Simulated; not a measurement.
# Effective band structure of BP with S on a P site, part 3 of 3

Aim: the bands of BP with S on a P site unfolded onto the small cell's zone, to see what the defect does to them.

DFT, PBEsol, plane-wave PAW, default files, scalar-relativistic.

So far, gap on the path (eV): step 2 (the host crystal) 1.13.

### 4. Effective bands (continued)

A(k,E), total, spin up over k along the path and E. Zero: Fermi level.

Ten even steps from '_' (0.00 eV⁻¹) to '@' (3.36 eV⁻¹), each cell a mean:
```
----____::______________::____==++--##--::----::..__________
@@--______..____..____....____..++@@==______..__________::__
..::..____..____::____::__________..____________________--__
____::..__::..____..::..________________________________....
______--..__--==--::..__________________________________::==
________--======..________________________________________==
____________________________________________________________
##..____________________________--%%::______________________
**++________________________..--##++%%..____________________
__%%..____________________..::..::..::**::__________________
____**____________________::__::::____..**==::______________
____==::________________....__--____::__..==**==____________
____::++______________..::____::____________..--::__________
______==::____________::____::::________________..__________
______..++--______::::..____..________::________--__________
______....++++==--::..____..--____________________::______--
________....--++::________..____________________....____--++
________::______::________--..__________..________..::..++__
________________..______::..______________________..--++..__
__________..______::......::______________________..--::____
__________________..--::..______________::__________..______
__________..____________::__________________________________
```
Columns: k along the path (Å⁻¹) from 0 to 6.21 (not evenly spaced); rows upwards: E (eV) from -8.7 to 2.32.

A(k,E), total, spin dn over k along the path and E. Zero: Fermi level.

Ten even steps from '0' (0.00 eV⁻¹) to '9' (3.36 eV⁻¹), each cell a mean:
```
330020000000200453732332100000
930001001001100159400010000020
121001002002000001000000000030
002102100121000000000000000011
000310343210000000000000000024
000034441000000000000000000004
000000000000000000000000000000
710000000000000038200000000000
650000000000001375810000000000
081000000000012121262000000000
006000000000020220016420000000
004200000000110300201464000000
002500000001200200000013200000
000420000002002200000000100000
000153000221001000020000300000
000115543210013000000000020003
000011352000010000000000110035
000020002000031000001000012150
000000001000210000000000013510
000001000211120000000000013200
000000000132100000002000001000
000001000000200000000000000000
```
Columns: k along the path (Å⁻¹) from 0 to 6.21 (not evenly spaced); rows upwards: E (eV) from -8.7 to 2.32.

Peaks of A(k,E) at the labelled points: for each region the eleven nearest the zero at most, each over 6 % of that point's highest, less those above the energy where the solved bands run out; weight and spread sum the levels within three half widths or 0.3 eV, so near peaks share levels. Peaks of the spectral function:

| point | weight on | E (eV) | A (1/eV) | weight near the peak | rms spread of levels (eV) |
| --- | --- | --- | --- | --- | --- |
| Γ | total | -1.58 | 18.29 | 5.834 | 0.011 |
| Γ | total | 1.62 | 12.92 | 4.902 | 0.055 |
| Γ | total | 2.12 | 1.984 | 0.765 | 0.112 |
| Γ | total | 2.22 | 1.921 | 0.78 | 0.116 |
| X | total | -6.04 | 2.984 | 2.137 | 0.123 |
| X | total | -5.8 | 5.455 | 3.511 | 0.195 |
| X | total | -5.54 | 4.974 | 3.124 | 0.174 |
| X | total | -0.28 | 7.284 | 3.856 | 0.15 |
| X | total | -0.02 | 5.331 | 3.37 | 0.13 |
| U | total | -8.42 | 0.724 | 0.278 | 0.1 |
| U | total | -8.22 | 0.782 | 0.33 | 0.17 |
| U | total | -7.82 | 5.112 | 1.633 | 0.028 |
| U | total | -5.06 | 4.872 | 1.637 | 0.047 |
| U | total | 0.42 | 5.679 | 1.78 | 0 |
| U | total | 1.04 | 0.436 | 0.102 | 0.069 |
| K | total | -8.48 | 0.651 | 0.299 | 0.123 |
| K | total | -8.24 | 0.959 | 0.299 | 0.123 |
| K | total | -7.92 | 4.329 | 1.334 | 0 |
| K | total | -7.4 | 1.023 | 0.341 | 0.096 |
| K | total | -5.46 | 2.226 | 0.765 | 0.05 |
| K | total | -4.88 | 3.079 | 1.132 | 0.084 |
| K | total | 0.24 | 3.187 | 0.954 | 0 |
| K | total | 0.64 | 2.872 | 0.935 | 0.063 |
| K | total | 1.14 | 0.381 | 0.135 | 0.165 |
| L | total | -3.74 | 2.14 | 0.508 | 0.002 |
| L | total | -3.26 | 7.994 | 3.366 | 0.073 |
| L | total | 1.3 | 0.871 | 0.34 | 0.126 |
| L | total | 1.6 | 0.671 | 0.149 | 0.046 |
| L | total | 1.94 | 1.509 | 0.568 | 0.127 |
| L | total | 2.3 | 3.227 | 1.329 | 0.082 |
| W | total | -8.28 | 0.493 | 0.14 | 0.063 |
| W | total | -7.66 | 1.705 | 0.483 | 0.094 |
| W | total | -7.3 | 4.85 | 2.878 | 0.145 |
| W | total | -7.02 | 4.516 | 2.261 | 0.144 |
| W | total | -6.32 | 0.504 | 0.114 | 0.073 |

The DOS has structure finer than the step of the table below, so its rows give means over 1 eV, whole bins alone (the curve runs from -19.5 to 2.42 eV). Peaks (eV: height): total -9.4: 12.2, -5.4: 15.2, -4.7: 13.4, -3.8: 11.8; P 3p -9.4: 5.46, -5.4: 7.15, -4.7: 6.41, -3.8: 5.55; B 2p -5.4: 6.35, -4.7: 5.93, -3.8: 5.48, -3.4: 5.24; B 2s -16.0: 1.58, -15.4: 1.52, -9.4: 3.25, 1.2: 1.47; P 3s -15.4: 2.26, -13.2: 3.77, -12.8: 3.56, -12.3: 4.03.

Table of DOS by E, zero at the Fermi level; means over each step; values in states/eV/cell:

```csv
E (eV),total,P 3p,B 2p,B 2s,P 3s,S 3p,S 3s
-18,1.06,0.0548,0.181,0.229,0.102,3.4e-4,0.491
-17,0.939,0.0579,0.186,0.168,0.0566,2.2e-4,0.467
-16,2.06,0.171,0.359,0.602,0.792,0.0210,0.106
-15,3.99,0.452,0.903,0.953,1.52,0.0495,0.0940
-14,5.69,0.608,1.45,1.14,2.35,0.0665,0.0552
-13,6.77,0.570,1.97,1.00,3.09,0.0783,0.0389
-12,3.49,0.145,1.25,0.226,1.83,0.0155,0.0121
-11,0.363,0.150,0.0890,0.0642,0.00736,0.0488,2.7e-4
-10,7.53,3.07,1.29,1.90,0.312,0.878,0.0176
-9,6.96,3.02,1.34,1.60,0.565,0.361,0.0302
-8,5.85,2.36,1.76,0.696,0.441,0.540,0.0229
-7,8.76,3.89,3.16,0.682,0.398,0.546,0.0276
-6,11.0,5.01,4.45,0.607,0.314,0.543,0.0193
-5,12.3,5.81,5.30,0.463,0.264,0.312,0.0167
-4,10.6,5.03,4.89,0.243,0.131,0.229,0.00806
-3,6.74,3.13,3.24,0.114,0.0607,0.0985,0.00506
-2,1.86,0.805,0.952,0.0169,0.00735,0.0383,9.7e-4
-1,0.0695,0.0162,0.0260,0.0115,0.00574,0.00145,0.00201
0,3.03,0.551,0.882,0.646,0.280,0.0945,0.0944
1,6.90,1.35,2.24,1.03,0.613,0.259,0.137
```

This run's widths, added to any smearing of the DOS itself: Gaussian 0.6 eV, Lorentzian 0.2 eV plus 0.05 an eV of depth. Table of intensity by binding energy, zero at the Fermi level; values in % of the maximum within 13 eV:

```csv
binding energy (eV),21.2 eV,40.8 eV,1486.7 eV,5414.7 eV
-1,1.40,1.65,1.27,0.854
0,8.10,10.4,8.94,7.16
1,4.82,5.24,3.45,2.13
2,23.5,22.5,10.8,4.53
3,60.4,58.4,29.1,12.2
4,90.9,88.8,47.0,20.3
5,99.3,99.3,57.7,27.1
6,89.8,92.0,59.3,30.1
7,70.1,74.9,55.3,30.9
8,48.2,55.8,48.1,29.9
9,45.2,61.3,55.6,35.1
10,43.2,59.1,52.2,30.8
11,11.1,20.9,24.8,20.0
12,-,35.8,64.2,64.3
13,-,56.6,100,100
14,-,51.2,86.5,85.2
15,-,37.7,62.5,61.1
16,-,23.9,41.6,41.1
17,-,13.7,29.6,30.6
18,-,10.0,23.4,24.6
19,-,3.39,6.91,7.06
```

Maxima picked by a test of local sharpness, so broad peaks and shoulders can be missing; peaks within 0.45 eV of a curve's cut are left out. Valence peaks, by row:

```
photon energy (eV)  binding energy (eV)  height (% of the maximum within 13 eV)  main shell  its share (%)
              21.2                  9.5                                   51.34        B 2p           39.4
              21.2                 4.65                                     100        B 2p          74.29
              21.2                  0.2                                   9.389        B 2p          63.95
              40.8                 17.4                                   14.56        B 2s          34.25
              40.8                13.25                                   57.39        B 2p          34.48
              40.8                  9.5                                   71.21        B 2s          42.79
              40.8                  5.3                                     100        B 2p          59.78
              40.8                  0.2                                   12.15        B 2p          41.47
              1487                17.45                                   34.11        S 3s          66.89
              1487                13.15                                   100.7        P 3s          86.45
              1487                  9.5                                   62.87        P 3p           37.6
              1487                  5.5                                   60.23        P 3p          65.22
              1487                  0.2                                   10.37        P 3s          38.12
              5415                17.45                                   35.87        S 3s          71.57
              5415                 13.1                                   100.5        P 3s          92.83
              5415                  9.4                                   37.89        P 3s          53.48
              5415                  0.2                                   8.281        P 3s          51.02
```

Shapes are the site's partial DOS without matrix elements, which overweights lines from ligand s bands. Table of intensity by emission energy less the core level's binding energy, zero at the Fermi level; read off at these points; 7 of 14 lines; values in % of the unpolarised maximum:

```
emission energy less the core level's binding energy (eV)  P K-beta  P K-beta, E along x  P K-beta, E along y  P K-beta, E along z  P L2,3  S K-beta  S K-beta, E along x
                                                    -19.0      1.14                 1.13                 1.14                 1.13    2.27      1.23                 1.23
                                                    -18.0      2.00                 2.00                 2.01                 2.00    5.45      1.71                 1.72
                                                    -17.0      2.89                 2.89                 2.88                 2.89    9.37      2.73                 2.73
                                                    -16.0      5.09                 5.09                 5.09                 5.09    32.3      5.59                 5.62
                                                    -15.0      8.48                 8.49                 8.48                 8.47    52.9      9.21                 9.32
                                                    -14.0      11.1                 11.1                 11.1                 11.1    79.7      12.5                 12.4
                                                    -13.0      11.3                 11.3                 11.3                 11.3    99.8      14.3                 14.4
                                                    -12.0      9.21                 9.21                 9.20                 9.22    64.1      14.5                 14.6
                                                    -11.0      15.5                 15.4                 15.5                 15.4    12.0      32.9                 33.2
                                                    -10.0      47.0                 47.0                 47.2                 47.0    15.0      96.5                 95.7
                                                     -9.5      58.2                 58.3                 58.1                 58.3    21.3      93.2                 93.9
                                                     -9.0      52.5                 52.4                 52.6                 52.5    20.1      74.5                 74.5
                                                     -8.0      51.6                 51.4                 52.1                 51.3    17.2      82.4                 83.1
                                                     -7.0      72.0                 72.1                 71.6                 72.2    16.3      88.5                 86.4
                                                     -6.0      89.9                 90.3                 89.4                 89.9    13.5      81.9                 80.8
                                                     -5.3      99.9                 99.6                  101                 99.2    11.8      65.3                 66.7
                                                     -5.0      99.3                 99.2                 99.6                 99.1    9.88      56.5                 57.3
                                                     -4.8      99.8                 99.6                 99.8                 99.9    9.65      52.6                 53.6
                                                     -4.7      99.9                 99.8                100.0                 99.9    9.28      51.0                 52.2
                                                     -4.0      89.0                 88.6                 89.0                 89.4    5.79      39.3                 38.7
                                                     -3.0      58.4                 59.1                 57.2                 58.9    3.16      22.0                 21.7
                                                     -2.0      24.1                 24.0                 24.4                 23.9   0.900      11.3                 10.8
                                                     -1.0      7.01                 6.98                 7.02                 7.00   0.508      4.68                 4.42
                                                      0.0      5.92                 5.78                 6.19                 5.40    5.50      5.86                 5.00
                                                      1.0      2.39                 2.38                 2.41                 2.35   0.310      1.99                 1.90
```

Sums over each group's atoms; left-over states aren't shared out by site. Site centres, by row:

| group | element | shell | occupied states | centre of occupied part (eV) | centre up to the window's top (eV) |
| --- | --- | --- | --- | --- | --- |
| P | P | 3s | 12.33 | -12.33 | -10.38 |
| P | P | 3p | 34.5 | -6.532 | -5.613 |
| S | S | 3s | 1.454 | -15.41 | -12.77 |
| S | S | 3p | 3.855 | -7.796 | -6.298 |
| B | B | 2s | 10.93 | -10.47 | -8.052 |
| B | B | 2p | 33.06 | -7.063 | -5.528 |

Shapes are the site's partial DOS without matrix elements, which overweights lines from ligand s bands. Emission peaks, by row, the first 40 of 66 rows:

| line | energy (eV) | height (%) |
| --- | --- | --- |
| P K-beta | -9.45 | 58.5 |
| P K-beta | -5.3 | 100 |
| P K-beta | -4.7 | 99.92 |
| P K-beta | -0.25 | 6.896 |
| P K-beta, E along x | -9.45 | 58.63 |
| P K-beta, E along x | -5.25 | 99.66 |
| P K-beta, E along x | -4.65 | 99.85 |
| P K-beta, E along x | -0.25 | 6.79 |
| P K-beta, E along y | -9.45 | 58.29 |
| P K-beta, E along y | -5.3 | 101.1 |
| P K-beta, E along y | -4.7 | 100 |
| P K-beta, E along y | -0.3 | 7.353 |
| P K-beta, E along z | -9.45 | 58.58 |
| P K-beta, E along z | -4.75 | 100 |
| P L2,3 | -13.1 | 100 |
| P L2,3 | -9.35 | 22.25 |
| P L2,3 | -7.05 | 16.38 |
| P L2,3 | -5.4 | 12.12 |
| P L2,3 | -0.1 | 8.235 |
| S K-beta | -9.8 | 100 |
| S K-beta | -6.85 | 88.93 |
| S K-beta | -0.2 | 6.679 |
| S K-beta, E along x | -9.8 | 99.74 |
| S K-beta, E along x | -6.55 | 88.5 |
| S K-beta, E along x | -0.2 | 5.777 |
| S K-beta, E along y | -9.85 | 101 |
| S K-beta, E along y | -7 | 92.58 |
| S K-beta, E along y | -0.2 | 8.794 |
| S K-beta, E along z | -9.8 | 99.47 |
| S K-beta, E along z | -7.65 | 84.76 |
| S K-beta, E along z | -6.85 | 87.3 |
| S K-beta, E along z | -0.25 | 5.091 |
| S L2,3 | -17.5 | 100 |
| S L2,3 | -9.4 | 5.089 |
| S L2,3 | -0.1 | 15.11 |
| B K | -17.45 | 6.057 |
| B K | -12.8 | 32.38 |
| B K | -9.4 | 28.49 |
| B K | -5.35 | 97.98 |
| B K | -4.5 | 100 |

The spectra weight each projected shell by its atomic cross section (Dirac–Hartree–Slater) and angular factor, for linear light with the analyser at 54.7° from the polarisation. Broadening, on top of any smearing of the DOS itself: a Gaussian of 0.6 eV and a Lorentzian of 0.2 eV plus 0.05 times the binding energy (full widths), Fermi edge at 77 K. Curves are cut 10 eV under the photon energy, above any shell that the free atom's threshold puts out of reach, or at the lower edge of the window: 11.2 eV at 21.2 eV, 19.5 eV at 40.8 eV, 19.5 eV at 1486.7 eV and 19.5 eV at 5414.7 eV. Dipole terms alone, which is rough above 3 keV; no background, satellites or final-state effects.

Share of each shell in the spectrum's area (%), by photon energy:

```
shell  21.2 eV  40.8 eV  1486.7 eV  5414.7 eV
 B 2s      8.1     20.5        8.3        5.4
 B 2p     65.9     46.0        0.4        0.1
 P 3s      0.3     10.2       49.1       68.4
 P 3p     19.7     20.0       29.3       12.6
 S 3s      0.0      1.2        7.6       11.1
 S 3p      6.0      2.0        5.3        2.4
```

States with weight above 0.08 nearest the zero at Γ of the zone, within the window kept, -9.0 to 2.4 eV (levels that the program groups as degenerate share a row):

```
E (eV)  weight, total  spin
 -1.60           0.97  down
 -1.60           0.97    up
 -1.58           0.97  down
 -1.58           0.97    up
 -1.58           0.97  down
 -1.58           0.97    up
  1.53           0.53  down
  1.53           0.53    up
  1.60           0.80  down
  1.60           0.80    up
```

States with weight above 0.08 nearest the zero at X of the zone, within the window kept, -9.0 to 2.4 eV (levels that the program groups as degenerate share a row):

| E (eV) | weight, total | spin |
| --- | --- | --- |
| -5.50 | 0.25 | down |
| -5.50 | 0.25 | up |
| -5.26 | 0.15 | down |
| -5.26 | 0.15 | up |
| -0.44 | 0.24 | down |
| -0.44 | 0.24 | up |
| -0.28 | 0.98 | down |
| -0.28 | 0.98 | up |
| -0.02 | 0.70 | down |
| -0.02 | 0.70 | up |

States with weight above 0.08 nearest the zero at U of the zone, within the window kept, -9.0 to 2.4 eV (levels that the program groups as degenerate share a row):

```csv
E (eV),"weight, total",spin
-7.81,0.79,down
-7.81,0.79,up
-5.09,0.15,down
-5.09,0.15,up
-5.06,0.60,down
-5.06,0.60,up
0.42,0.89,down
0.42,0.89,up
```

States with weight above 0.08 nearest the zero at K of the zone, within the window kept, -9.0 to 2.4 eV (levels that the program groups as degenerate share a row):

```csv
E (eV),"weight, total",spin
-5.45,0.28,down
-5.45,0.28,up
-5.09,0.10,down
-5.09,0.10,up
-4.89,0.45,down
-4.89,0.45,up
0.23,0.48,down
0.23,0.48,up
0.64,0.41,down
0.64,0.41,up
```

The largest force component on a free atom is 0.014 eV/Å, so the atoms are at rest for these settings too. The starting moments died away, so the state found is non-magnetic, though the electron count is odd, and a semilocal functional can miss a localised moment. At the Fermi level the DOS is 2.99 states/eV a cell, and on the broadened curves B 2p holds 29 % of the total there.

### 5. Outcome

| Property | Result |
| --- | --- |
| least gap of the main run, on its meshes and path | under 0.05 eV or none |
| weight of the stored levels near the edges (6 eV each way at most) held by levels of under half a state | 37 %, in 16.2 levels a point |
| strongest listed peak within 13 eV of the zero, at 1486.7 eV | 9.5 eV binding, led by P 3p |
| strongest listed peak within 13 eV of the zero, at 21.2 eV | 4.7 eV binding, mostly B 2p |

In BP with S on a P site, 39 % of the unfolded weight of the stored levels near the edges (6 eV each way at most) lies in levels of weight 0.8 or more, which follow one band of the small cell, and 37 % in levels under 0.5 (counting the strongest levels, 40 or so a point); close or degenerate levels can share a band's weight without a visible splitting, and the cell has no clear gap on its mesh. The host has a gap, and the smeared DOS stays empty from -1.4 to -0.7 eV (the smearing makes this window narrower than the gap between the levels): the defect puts the Fermi level above it, into the conduction band or defect levels near it, as a donor does. Semilocal functionals spread such carriers, which in the real crystal may be trapped at the defect. At 21.2 eV the valence spectrum has its highest listed peaks within 10.8 eV at 4.7 eV (B 2p) and 9.5 eV (mixed, B 2p leading). At 1486.7 eV the valence spectrum has its highest listed peaks within 13 eV at 5.5 eV (P 3p) and 9.5 eV (mixed, P 3p leading), and the deeper P 3s line at 13.2 eV is higher still. The shell named is the one with most of the intensity, cross sections included, not always the one with most states there. In the main run, from 1486.7 eV towards hard X-rays the P 3s share grows by 19 points, as its cross section falls more slowly with photon energy than those of the shells it gains on. Point labels of the unfolded spectra are those of the small cell's ideal zone; band tables of other cells use their own zones, and a strained cell shifts the points a little. One cell of 24 atoms and one direction of each star were sampled; over many such cells the split levels would merge into broadened bands.

Wall times of the underlying runs (cutoff 420 eV), all on 2 threads of Arm Neoverse V1, shared host:

| run | level | formula | atoms | k-mesh | dense mesh | wall time |
| --- | --- | --- | --- | --- | --- | --- |
| SCF, bands and DOS | PBEsol | BP | 2 | 10×10×10 | 16×16×16 | 3.8 s |
| relaxation of atoms | PBEsol, spin-polarised | B12P11S | 24 | 4×4×4 | – | 2.6 min |
| SCF, states at listed k-points and DOS | PBEsol, spin-polarised | B12P11S | 24 | 4×4×4 | – | 3.7 min |

[Logs are printed without paths, hosts, clocks, repeated set-up lines and the standing remarks that a program may print on its own settings, such as how far it seeks lower states.]

[Hosts, paths, dates, database ids (printed as entryN), source tags and the programs' standing remarks are cut or masked in the printed files.]

[Maps of the electrostatic potential energy from the program leave out the sawtooth potential of an applied field or a dipole correction, so their vacuum need not be flat; work functions include it.]
